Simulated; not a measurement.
# Calculated records

```xyz
2
Lattice="0.000 2.801 2.801 2.801 0.000 2.801 2.801 2.801 0.000" Properties=species:S:1:pos:R:3 pbc="T T T" subject="NaCl (Fm-3m): the cell at rest" method="DFT PBEsol, scalar-relativistic, plane waves, PAW" program="unnamed code" settings_of_one_run="cutoff 420 eV, 8×8×8 k-mesh, fixed occupations" cost="3 runs, 3.3 s in all on 4 threads of Arm Neoverse V1, shared host (the runs of this entry)" notes="The database entry behind the starting cell differs from later determinations by our own check (an axis about 0.4 % short against later determinations)." space_group_after_relaxation_within_0p01_a="Fm-3m" lattice_constant_a="5.602 Å" lattice_constant_b="5.602 Å" lattice_constant_c="5.602 Å" volume_per_atom="22.0 Å³" gap_on_the_k_mesh="5.01 eV"
Na    0.000    0.000    0.000
Cl    2.801    2.801    2.801
```

[Logs are printed without paths, hosts, clocks, repeated set-up lines and the standing remarks that a program may print on its own settings, such as how far it seeks lower states.]

[Hosts, paths, dates, database ids (printed as entryN), source tags and the programs' standing remarks are cut or masked in the printed files.]
